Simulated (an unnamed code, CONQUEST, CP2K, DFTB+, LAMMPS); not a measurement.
# DFTB+ on K+ triflate in ethylene carbonate and vinylene carbonate and ethyl methyl carbonate at 300 K (117 atoms): settings against a plane-wave reference

Wanted: DFTB+ inputs and outputs for K+ triflate in ethylene carbonate and vinylene carbonate and ethyl methyl carbonate at 300 K (117 atoms), checked against a plane-wave reference.

Program: DFTB+ 25.1. Level of theory: the method is named at each step. Results are calculated unless marked as measured.

## Step 1: The structure

The cell holds 117 atoms: 32 C, 33 O, 42 H, 2 S, 6 F and 2 K. Cell: a = 11.378 Å, b = 11.378 Å, c = 11.378 Å, α = 90.0°, β = 90.0°, γ = 90.0°. 3 ethylene carbonate, 3 vinylene carbonate, 3 ethyl methyl carbonate, 2 K+, 2 triflate placed at random, at 1.36 g/cm³; overlaps pushed apart, then 10 ps at 550 K with Joung-Cheatham ions (J. Phys. Chem. B 112, 9020 (2008)); MMFF94 bonds, angles, torsions, charges and radii (Halgren, J. Comput. Chem. 17, 490 (1996)) in harmonic and 12-6 forms; charges of ions scaled by 0.8. Snapshot after 30 ps at 300 K and fixed volume.

The yardstick, on the same geometry:

```
method                                           : Kohn-Sham DFT, PBE, PAW, plane waves (unnamed code); cutoff 420 eV, Γ point, fermi-dirac smearing of 0.05 eV; PAW set soft_2
r.m.s. force component                           : 1.235 eV/Å
longest force                                    : 6.466 eV/Å
pressure                                         : 2.536 GPa
gap (highest filled to lowest empty level) : 3.824 eV
SCF cycles                                       : 11
time                                             : 31 s on 4 threads of Intel Xeon Platinum 8259CL at 2.50GHz (Skylake/Cascade Lake), shared host
CPU time                                         : 73 s
```

## Step 2: GFN2-xTB

Method: GFN2-xTB tight binding, diagonalisation.

dftb_in.hsd reads:

```
Geometry = GenFormat {
  <<< geo.gen
}
Driver = {}
Hamiltonian = xTB {
  Method = "GFN2-xTB"
  SccTolerance = 1e-06
  MaxSccIterations = 300
  Mixer = Broyden { MixingParameter = 0.2 }
  Filling = Fermi { Temperature [K] = 580 }
  KPointsAndWeights = { 0.0 0.0 0.0 1.0 }
}
Analysis {
  PrintForces = Yes
  MullikenAnalysis = Yes
}
ParserOptions { ParserVersion = 14 }
```

geo.gen reads:

```
117 F
C O H S F K
1 1 0.34798 0.65216 0.36000
2 1 0.37363 0.53522 0.30616
3 2 0.48269 0.50279 0.34222
4 1 0.47664 0.43428 0.44310
5 2 0.38753 0.40620 0.49787
6 2 0.58998 0.40223 0.47102
7 1 0.58824 0.31008 0.55573
8 3 0.42794 0.70866 0.35764
9 3 0.32377 0.63640 0.44785
10 3 0.28389 0.69757 0.30544
11 3 0.37931 0.55828 0.21405
12 3 0.30461 0.47130 0.31754
13 3 0.55091 0.23101 0.51732
14 3 0.53192 0.33495 0.62829
15 3 0.68037 0.29553 0.58824
16 1 0.83354 0.49720 0.28129
17 1 0.87640 0.43016 0.38762
18 2 0.98638 0.46844 0.42226
19 1 0.98404 0.57801 0.47584
20 2 0.89495 0.63151 0.49961
21 2 0.09798 0.61976 0.48700
22 1 0.10340 0.73838 0.52212
23 3 0.90431 0.48073 0.21322
24 3 0.81868 0.58719 0.29515
25 3 0.75026 0.47114 0.24021
26 3 0.88781 0.34198 0.36276
27 3 0.81586 0.44145 0.45910
28 3 0.07318 0.79214 0.45188
29 3 0.18770 0.76645 0.55448
30 3 0.04396 0.74701 0.60155
31 1 0.54590 0.75496 0.07109
32 1 0.47729 0.84446 0.14375
33 2 0.54443 0.88871 0.24422
34 1 0.61125 0.98760 0.21625
35 2 0.63387 0.02120 0.11445
36 2 0.66228 0.03218 0.31346
37 1 0.74401 0.12199 0.28171
38 3 0.60368 0.70207 0.13101
39 3 0.60597 0.80993 0.01914
40 3 0.49251 0.70364 0.01427
41 3 0.39780 0.79995 0.17754
42 3 0.44791 0.92007 0.09107
43 3 0.75562 0.17432 0.36329
44 3 0.70369 0.18716 0.22155
45 3 0.82358 0.08457 0.24655
46 2 0.90965 0.07682 0.04144
47 1 0.96730 0.98390 0.03204
48 2 0.08321 0.97293 0.04239
49 1 0.10594 0.85030 0.06081
50 1 0.00503 0.79325 0.99710
51 2 0.91226 0.87975 0.00213
52 3 0.12110 0.82329 0.15368
53 3 0.19100 0.82797 0.01760
54 3 0.02261 0.77111 0.90716
55 3 0.99094 0.71236 0.04127
56 2 0.17126 0.56782 0.02348
[... 61 atom lines left out ...]
0.0 0.0 0.0
11.37843 0.00000 0.00000
0.00000 11.37843 0.00000
0.00000 0.00000 11.37843
```

Launch:

```console
$ OMP_NUM_THREADS=1 dftb+ > output.txt
```

The program printed:

```text
Reading input file 'dftb_in.hsd'
Parser version: 14
--------------------------------------------------------------------------------
Processed input in HSD format written to 'dftb_pin.hsd'
Starting initialization...
--------------------------------------------------------------------------------
WARNING!
-> Dipole printed for extended system : value printed is not well defined
Mode:                        Static calculation
Self consistent charges:     Yes
SCC-tolerance:                 0.100000E-05
Max. scc iterations:                    300
Shell resolved Hubbard:      Yes
Spin polarisation:           No
Nr. of up electrons:           212.000000
Nr. of down electrons:         212.000000
Periodic boundaries:         Yes
Electronic solver:           Relatively robust
Mixer:                       Broyden mixer
Mixing parameter:                  0.200000
Nr. of chrg. vec. in memory:            300
Max. SCC-cycles:                        300
tblite library version:      0.3.0
-> parametrization:          GFN2-xTB
-> repulsion:                Yes
-> dispersion:               Yes
-> halogen bonding:          No
-> electrostatics:           Yes
   -> isotropic:             Yes
   -> anisotropic:           Yes
   -> third-order:           Yes
Electronic temperature:              0.183675E-02 H      0.499806E-01 eV
Initial charges:             Set automatically (system chrg:   0.000E+00)
Included shells:             C:  s, p
                             O:  s, p
                             H:  s
                             S:  s, p, d
                             F:  s, p
                             K:  s, p
K-points and weights:           1:  0.000000  0.000000  0.000000     1.000000
K-points in absolute space:     1:  0.000000  0.000000  0.000000
Extra options:
                             Mulliken analysis
                             Force calculation
Force type                   original
--------------------------------------------------------------------------------
***  Geometry step: 0
 iSCC Total electronic   Diff electronic      SCC error
    1   -0.25799467E+03    0.00000000E+00    0.19177445E+01
    2   -0.26072507E+03   -0.25799467E+03    0.18404358E+01
    3   -0.26141983E+03   -0.27304020E+01    0.20161447E+01
    4   -0.26148835E+03   -0.69475881E+00    0.15783156E+01
    5   -0.26151833E+03   -0.68520208E-01    0.89333053E+00
    6   -0.26153286E+03   -0.29986281E-01    0.35862120E+00
    7   -0.26152949E+03   -0.14532360E-01    0.25967698E+00
    8   -0.26153713E+03    0.33737647E-02    0.20953492E+00
    9   -0.26154852E+03   -0.76415144E-02    0.66515920E-01
   10   -0.26155048E+03   -0.11383343E-01    0.42378417E-01
   11   -0.26155089E+03   -0.19635118E-02    0.33021523E-01
   12   -0.26155001E+03   -0.40613013E-03    0.10329549E-01
   13   -0.26154989E+03    0.87401780E-03    0.73968484E-02
   14   -0.26154958E+03    0.11664218E-03    0.53902154E-02
   15   -0.26154948E+03    0.31941803E-03    0.37671580E-02
   16   -0.26154950E+03    0.98185431E-04    0.25286241E-02
   17   -0.26154956E+03   -0.25558011E-04    0.16892267E-02
   18   -0.26154959E+03   -0.61611636E-04    0.10340936E-02
   19   -0.26154960E+03   -0.21263500E-04    0.49715227E-03
>> Charges saved for restart in charges.bin
   20   -0.26154960E+03   -0.19087129E-04    0.25117580E-03
   21   -0.26154959E+03    0.61376941E-05    0.22219641E-03
   22   -0.26154958E+03    0.98119170E-05    0.70553486E-04
   23   -0.26154958E+03    0.49250638E-05    0.40067077E-04
   24   -0.26154958E+03    0.12617528E-05    0.28154576E-04
   25   -0.26154958E+03    0.52133561E-06    0.14026443E-04
   26   -0.26154958E+03   -0.26576259E-06    0.66830728E-05
   27   -0.26154958E+03   -0.22574676E-06    0.22056785E-05
>> Charges saved for restart in charges.bin
   28   -0.26154958E+03   -0.23488172E-06    0.89851729E-06
Total Energy:                     -259.9219341247 H        -7072.8357 eV
Extrapolated to 0K:               -259.9219341247 H        -7072.8357 eV
Total Mermin free energy:         -259.9219341247 H        -7072.8357 eV
Force related energy:             -259.9219341247 H        -7072.8357 eV
Volume:                              0.994131E+04 au^3   0.147315E+04 A^3
Pressure:                           -0.483691E-04 au    -0.142307E+10 Pa
```

detailed.out:

```text
Fermi distribution function
Calculation with static geometry
********************************************************************************
 iSCC Total electronic   Diff electronic      SCC error
   28   -0.26154958E+03   -0.23488172E-06    0.89851729E-06
********************************************************************************
 Total charge:    -0.00000000
 Atomic gross charges (e)
 Atom           Charge
    1      -0.13017777
    2       0.07829907
    3      -0.23764683
    4       0.46200715
    5      -0.44585414
    6      -0.27086590
    7       0.00720967
    8       0.07034785
    9       0.05684839
   10       0.05898608
   11       0.06982274
   12       0.04867818
[...]
113      -0.18944459
  114      -0.21163669
  115      -0.19334017
  116       0.74239225
  117       0.71375770
Fermi level:                        -0.3500668684 H           -9.5258 eV
Band energy:                      -250.4229538979 H        -6814.3553 eV
TS:                                  0.0000000000 H            0.0000 eV
Band free energy (E-TS):          -250.4229538979 H        -6814.3553 eV
Extrapolated E(0K):               -250.4229538979 H        -6814.3553 eV
Input / Output electrons (q):    424.0000000000    424.0000000000
Energy H0:                        -262.2721767052 H        -7136.7890 eV
Energy SCC:                          0.7225939459 H           19.6628 eV
Total Electronic energy:          -261.5495827594 H        -7117.1263 eV
Repulsive energy:                    1.8236137754 H           49.6231 eV
Total energy:                     -259.9219341247 H        -7072.8357 eV
Extrapolated to 0:                -259.9219341247 H        -7072.8357 eV
Total Mermin free energy:         -259.9219341247 H        -7072.8357 eV
Force related energy:             -259.9219341247 H        -7072.8357 eV
Non-constrained calculation
SCC converged
Total Forces
    1      0.005596536854      0.028183184682     -0.008971331006
    2     -0.019329174616      0.032988553042     -0.037899696152
    3      0.022337942501     -0.057658249643      0.054350504650
    4      0.006572427904      0.005462169291     -0.003615637701
    5      0.044575497295      0.016238441856     -0.035247260292
    6     -0.038680417019      0.002785275249     -0.004973715877
    7      0.022175958465     -0.001928528561      0.011143856924
    8     -0.009103919294     -0.010815944920      0.002986018742
    9     -0.012252741741      0.007200339194      0.021949933143
   10     -0.007652567364     -0.000660916158      0.011473373441
   11      0.005206879104     -0.013004416535     -0.016571777208
[...]
113      0.007341601775     -0.003846735801     -0.013012949733
  114      0.036049677197      0.007634672365      0.028362350284
  115     -0.016361115703     -0.009471765940      0.002743008515
  116      0.005410903494      0.007750871012     -0.004608281007
  117     -0.002287421125      0.009113314570      0.000184412283
Total stress tensor
     -0.000074756530     -0.000001530565     -0.000007529654
     -0.000001530565     -0.000026299932      0.000011895512
     -0.000007529654      0.000011895512     -0.000044050696
Total lattice derivs
      0.034563004799      0.000707642741      0.003481267179
      0.000707642741      0.012159535343     -0.005499782455
      0.003481267179     -0.005499782455      0.020366440539
Maximal derivative component:        0.111757E+00 au
Volume:                              0.994131E+04 au^3
Pressure:                           -0.483691E-04 au    -0.142307E+10 Pa
Warning: dipole moment is not defined absolutely!
Dipole moment:   27.34715595    8.50344323    7.60807484 au
Dipole moment:   69.50954270   21.61359855   19.33779893 Debye
```

Banners, paths, timers and routine set-up lines are dropped from the logs unmarked, and long logs keep their key lines alone; longer cuts are marked.

Numbers from this run, and their distance from the reference:

```
r.m.s. force component                           : 1.248 eV/Å
r.m.s. difference of force components            : 454.7 meV/Å
longest difference of force vectors              : 1820 meV/Å
force difference over r.m.s. force               : 36.82 %
slope of forces against the reference's          : 0.9433
correlation of force components                  : 0.933
gap (highest filled to lowest empty level) : 3.799 eV
gap difference                                   : -0.0241 eV
pressure                                         : -1.423 GPa
pressure difference                              : -3.959 GPa
```

Length of the force difference by element (eV/Å):

```tsv
element	atoms	mean	most
C	32	0.70	1.4
F	6	0.67	0.86
H	42	0.20	0.49
K	2	0.84	1.1
O	33	1.1	1.7
S	2	1.7	1.8
```

Levels nearest the highest filled one (eV from it): -0.48, -0.47, -0.43, -0.41, -0.38, -0.36, -0.30, -0.24, -0.16, -0.11, -0.09, 0.00, 3.80, 4.50, 4.53, 4.76, 4.82, 4.86, 4.91, 4.95, 4.97, 5.04, 5.06, 5.64.

A closer look about C70, which bears the longest force: 9 atoms, nearest first, numbered in the order of the input, with positions taken from that point.

```tsv
atom	x	y	z	distance (Å)	Mulliken charge (e)	Fx	Fy	Fz (eV/Å)
C70	0.00	0.00	0.00	0.00	0.07	-1.47	-5.75	-0.64
H74	0.24	-0.51	-0.95	1.11	0.09	-0.62	0.32	0.08
H75	0.07	-0.84	0.75	1.13	0.07	-0.44	0.50	-0.39
C69	0.99	0.98	0.31	1.42	0.05	1.42	1.81	1.28
O71	-1.34	0.52	0.04	1.44	-0.23	2.78	1.50	0.27
H73	1.27	1.48	-0.58	2.03	0.08	1.00	0.61	-0.74
C67	-1.07	1.72	0.57	2.10	0.48	-0.75	1.76	2.02
H72	1.83	0.58	0.90	2.12	0.10	-0.31	0.42	-0.36
O68	0.23	1.91	1.06	2.20	-0.26	-2.45	-0.22	-1.10
```

Forces lie 37 % from the reference's.

(Continued in part 2 of 2.)

[Also dropped from logs without a mark: logging warnings of Python, and SIESTA's first energy breakdown and zero terms.]

[Logs are printed without paths, hosts, clocks, repeated set-up lines and the standing remarks that a program may print on its own settings, such as how far it seeks lower states.]

[Hosts, paths, dates, database ids (printed as entryN), source tags and the programs' standing remarks are cut or masked in the printed files.]

[The MMFF94 radii named for the starting cell were scaled by 0.96; in molecules described by MMFF94, hydrogen bound to N, O or S took a small fixed 12-6 site in their place.]
